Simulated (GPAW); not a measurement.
**Core-hole calculation of the O K edge in CdO (Monteponite, Fm-3m)**

Aim: the dependence of the O K near-edge features of CdO (Monteponite, Fm-3m) on volume.

Main program and level: GPAW 26.7.0; X-ray absorption from dipole matrix elements to empty bands, plane-wave PAW LDA.

### Step 1. Set-up

It takes space group Fm-3m (No. 225, cubic). The conventional cell has a = 4.699 Å, b = 4.699 Å, c = 4.699 Å, α = 90.00°, β = 90.00°, γ = 90.00°. Nearest to Cd lie 6 O at 2.35 Å. Nearest to O lie 6 Cd at 2.35 Å. Farther neighbours and most contacts between anions are not listed.

### Step 2. Ground state of the crystal

A plain self-consistent run shows whether there is a gap, which decides the set-up of the core-hole run.

The input, scf.py:

```python
import numpy as np
from ase import Atoms
from ase.parallel import parprint, paropen
from gpaw import GPAW, PW, FermiDirac, Mixer, MixerDif, setup_paths
from gpaw.test import gen
setup_paths.insert(0, '.')
gen('O', name='nch1s', xcname='LDA', corehole=(1, 0, 0), write_xml=True)
from gpaw.mpi import world
world.barrier()

atoms = Atoms('CdO',
    cell=[[0, 2.3495, 2.3495],
     [2.3495, 0, 2.3495],
     [2.3495, 2.3495, 0]],
    scaled_positions=[[0, 0, 0],
     [0.5, 0.5, 0.5]],
    pbc=True)
atoms.calc = calc = GPAW(legacy_gpaw=True, mode=PW(500), xc='LDA', setups={1: 'nch1s'},
    kpts={'size': (9, 9, 9), 'gamma': True}, occupations=FermiDirac(0.05),
    charge=0, mixer=Mixer(0.1, 5, 50), maxiter=150,
    convergence={'density': 0.0001}, txt='scf.txt')
energy = atoms.get_potential_energy() + calc.get_reference_energy()
ef = calc.get_fermi_level()
out = dict(energy=energy, fermi=ef, forces=atoms.get_forces().tolist())
parprint(f'all-electron energy {energy:.4f} eV, Fermi level {ef:.4f} eV')
ev = np.array([[calc.get_eigenvalues(k, s) for k in range(len(calc.get_ibz_k_points()))] for s in range(calc.get_number_of_spins())])
out['homo'], out['lumo'], out['counts'] = ev[ev < ef].max(), ev[ev > ef].min(), sorted(set((ev < ef).sum((0, 2)).tolist()))
out['filled'] = (ev[:, 0] < ef).sum(1).tolist()
import json
with paropen('out.json', 'w') as f:
    json.dump(out, f)
```

The run is started by

```
$ OMP_NUM_THREADS=1 mpirun -n 2 gpaw python scf.py
```

Numbers of over 12 decimals in the logs are rounded to 6 here.

Log:

```text
Input parameters:
  convergence: {density: 0.0001}
  kpts: {gamma: True,
         size: (9, 9, 9)}
  maxiter: 150
  mixer: {backend: pulay,
          beta: 0.1,
          method: separate,
          nmaxold: 5,
          weight: 50}
  mode: {ecut: 500.0,
         name: pw}
  occupations: {fixmagmom: False,
                name: fermi-dirac,
                width: 0.05}
  setups: {1: nch1s}

Initialize ...

[... PAW data sets ...]

Reference energy: -154063.874720  # eV

Spin-paired calculation

[... convergence settings ...]
Symmetries present (total): 48
  [... symmetry matrices ...]

729 k-points: 9 x 9 x 9 Monkhorst-Pack grid
35 k-points in the irreducible part of the Brillouin zone
       k-points in crystal coordinates                weights
   0:     0.00000000    0.00000000    0.00000000          1/729
   1:     0.11111111    0.11111111    0.00000000          6/729
   2:     0.11111111    0.11111111    0.11111111          8/729
   3:     0.22222222    0.11111111    0.11111111         12/729
   4:     0.22222222    0.22222222    0.00000000          6/729
   5:     0.22222222    0.22222222    0.11111111         24/729
   6:     0.22222222    0.22222222    0.22222222          8/729
   7:     0.33333333    0.22222222    0.11111111         24/729
   8:     0.33333333    0.22222222    0.22222222         24/729
   9:     0.33333333    0.33333333   -0.33333333         12/729
          ...
  34:     0.44444444    0.44444444    0.44444444          8/729

Wave functions: Plane wave expansion
  Cutoff energy: 500.000 eV
  Number of coefficients (min, max): 644, 680
  Pulay-stress correction: 0.000000 eV/Ang^3 (de/decut=0.000000)
  Using FFTW library
  Wavefunction extrapolation:
    Improved wavefunction reuse through dual PAW basis

Occupation numbers: Fermi-Dirac:
  width: 0.0500  # eV

Eigensolver
   Davidson(niter=2)

Densities:
  Coarse grid: 18*18*18 grid
  Fine grid: 36*36*36 grid
  Total Charge: 0.000000

Density mixing:
  Method: separate
  Backend: pulay
  Linear mixing parameter: 0.1
  old densities: 5
  Width of damping distribution: 1.1
  Damping of long wavelength oscillations: 50

[... Hamiltonian set-up ...]
Number of atoms: 2
Number of atomic orbitals: 13
Number of bands in calculation: 13
Number of valence electrons: 18
Bands to converge: occupied

... initialized

Initializing position-dependent things.

Density initialized from atomic densities
Creating initial wave functions:
  13 bands from LCAO basis set

               O

       Cd

Atomic positions and initial magnetic moments

Positions:
   0 Cd     0.000000    0.000000    0.000000    ( 0.0000,  0.0000,  0.0000)
   1 O      2.349500    2.349500    2.349500    ( 0.0000,  0.0000,  0.0000)

Unit cell:
           periodic     x           y           z      points  spacing
  1. axis:    yes    0.000000    2.349500    2.349500    18     0.1507
  2. axis:    yes    2.349500    0.000000    2.349500    18     0.1507
  3. axis:    yes    2.349500    2.349500    0.000000    18     0.1507

  Lengths:   3.322695   3.322695   3.322695
  Angles:   60.000000  60.000000  60.000000

Effective grid spacing dv^(1/3) = 0.1645

iter:   1   -10.885237
iter:   2   -10.048489   -1.58  -1.00
iter:   3    -9.406941   -1.05  -1.12
iter:   4    -9.362376   -2.75  -1.45
iter:   5    -9.346394   -3.24  -1.80
iter:   6    -9.348543   -3.33  -2.89
iter:   7    -9.346822c  -3.49  -2.55
iter:   8    -9.346246c  -4.33  -2.72
iter:   9    -9.346188c  -5.43  -3.54
iter:  10    -9.346188c  -6.99  -4.60c
iter:  11    -9.346188c  -8.18c -4.70c

Converged after 11 iterations.

Dipole moment: (-0.000000, -0.000000, -0.000000) |e|*Ang

Energy contributions relative to reference atoms: (reference = -154063.874720)

Kinetic:        +19.672539
Potential:      -16.678534
External:        +0.000000
XC:             -12.340468
Entropy (-ST):   -0.000718
Local:           +0.000634
SIC:             +0.000000
--------------------------
Free energy:     -9.346547
Extrapolated:    -9.346188

Showing only first 2 kpts
 Kpt  Band  Eigenvalues  Occupancy
  0     7      4.59593    2.00000
  0     8      4.59596    2.00000
  0     9      5.46393    2.00000
  0    10     23.83510    0.00000

  1     7      4.54757    2.00000
  1     8      4.54758    2.00000
  1     9      7.06189    0.00000
  1    10     21.06081    0.00000

Fermi level: 6.18670

No gap
No difference between direct/indirect transitions

Forces in eV/Ang:
  0 Cd    0.00000    0.00000    0.00000
  1 O     0.00000   -0.00000   -0.00000
Scalar-relativistic atomic LDA calculation for O (Oxygen, Z=8)
Core hole in 1s state (1s occupation: 2.0)
300 radial gridpoints.
|------------------------------------------------|
|------------------------------------------------|
[... the atom generator's iteration count ...]

Energy contributions:
-------------------------
Kinetic:      +74.266897
XC:            -7.772280
Potential:   -141.018865
-------------------------
Total:        -74.524248

state      eigenvalue         ekin         rmax
-----------------------------------------------
1s^2.0 :   -18.772897    28.821965        0.130
2s^2.0 :    -0.872866     3.204810        0.874
2p^4.0 :    -0.337925     2.553337        0.813
-----------------------------------------------
(units: Bohr and Hartree)

Generating PAW setup
Kinetic energy of the core from tauc = 57.689706
Cutoffs:
rc(s)=1.300
rc(p)=1.130
rc(d)=1.170
rc(vbar)=1.300
rc(comp)=1.260
rc(nct)=1.300

Kinetic energy of the core states: 57.643930
Charge: 0.0
Core electrons: 2.0
Valence electrons: 6.0
Pseudo-core charge: 0.000776
Shape function alpha=6.299
Pseudo-electron charge 5.666261
state    eigenvalue         norm
--------------------------------
2s(2) :    -0.872866     1.079797
*s    :     0.127134
2p(4) :    -0.337925     0.876472
*p    :     0.662075
*d    :     0.000000
--------------------------------

Diagonalizing with gridspacing h=0.050

state   all-electron     PAW
-------------------------------
2s:      -0.872866    -0.873954
2p:      -0.337925    -0.341740
*d:                    0.050276
*f:                    0.077289
-------------------------------
all-electron energy -154073.2209 eV, Fermi level 6.1867 eV
```

The job ended after 6.1 s (2 MPI ranks of Arm Neoverse V1, shared host; peak memory 0.16 GiB).

The mesh shows no gap, so the system is treated as a metal and the core electron is put at the Fermi level (neutral cell).

### Step 3. Reference energy of the supercell

The photon energy needs a difference of total energies, so the cell and mesh of the coming hole run are first run without a hole.

Changes to scf.py since step 2:

```diff
@@ -10,11 +10,21 @@
 
-atoms = Atoms('CdO',
-    cell=[[0, 2.3495, 2.3495],
-     [2.3495, 0, 2.3495],
-     [2.3495, 2.3495, 0]],
+atoms = Atoms('Cd6O6',
+    cell=[[2.3495, 4.699, 2.3495],
+     [4.699, -2.3495, -2.3495],
+     [-2.3495, 4.699, -2.3495]],
     scaled_positions=[[0, 0, 0],
-     [0.5, 0.5, 0.5]],
+     [0.5, 0.33333333, 0.16666667],
+     [0, 0.66666667, 0.33333333],
+     [0, 0.33333333, 0.66666667],
+     [0.5, 0.66666667, 0.83333333],
+     [0.5, 0, 0.5],
+     [0.75, 0, 0.75],
+     [0.25, 0.33333333, 0.91666667],
+     [0.75, 0.66666667, 0.08333333],
+     [0.75, 0.33333333, 0.41666667],
+     [0.25, 0.66666667, 0.58333333],
+     [0.25, 0, 0.25]],
     pbc=True)
-atoms.calc = calc = GPAW(legacy_gpaw=True, mode=PW(500), xc='LDA', setups={1: 'nch1s'},
-    kpts={'size': (9, 9, 9), 'gamma': True}, occupations=FermiDirac(0.05),
+atoms.calc = calc = GPAW(legacy_gpaw=True, mode=PW(500), xc='LDA', setups={6: 'nch1s'},
+    kpts={'size': (3, 4, 4), 'gamma': True}, occupations=FermiDirac(0.1),
     charge=0, mixer=Mixer(0.1, 5, 50), maxiter=150,
```

Log:

```text
Input parameters:
  convergence: {density: 0.0001}
  kpts: {gamma: True,
         size: (3, 4, 4)}
  maxiter: 150
  mixer: {backend: pulay,
          beta: 0.1,
          method: separate,
          nmaxold: 5,
          weight: 50}
  mode: {ecut: 500.0,
         name: pw}
  occupations: {fixmagmom: False,
                name: fermi-dirac,
                width: 0.1}
  setups: {6: nch1s}

Initialize ...

[...]
2s(2) :    -0.872866     1.079797
*s    :     0.127134
2p(4) :    -0.337925     0.876472
*p    :     0.662075
*d    :     0.000000
--------------------------------

Diagonalizing with gridspacing h=0.050

state   all-electron     PAW
-------------------------------
2s:      -0.872866    -0.873954
2p:      -0.337925    -0.341740
*d:                    0.050276
*f:                    0.077289
-------------------------------
all-electron energy -924439.3176 eV, Fermi level 6.3000 eV
[key lines of the parts left out:]
Converged after 13 iterations.
Dipole moment: (0.000000, -0.000000, -0.000000) |e|*Ang
Free energy:    -56.079459
Fermi level: 6.30003
```

It took 62 s on 2 MPI ranks; peak memory 0.3 GiB; 2.1 min of CPU time.

Reference energy: -924439.318 eV with the cores included.

(Continued in part 2 of 3.)

[Banner, clock and machine lines of the logs are left out without a mark of their own.]

[Logs are printed without paths, hosts, clocks, repeated set-up lines and the standing remarks that a program may print on its own settings, such as how far it seeks lower states.]

[Hosts, paths, dates, database ids (printed as entryN), source tags and the programs' standing remarks are cut or masked in the printed files.]

[Lists of maxima count a maximum above −3 eV only where it reaches 4 % of the highest in the window and stands out from its surroundings by 2 % of it (1.5 % where it reaches 55 %); shoulders and weaker maxima are passed over, and of the rest the first, up to two pre-edge ones and the few strongest are named.]
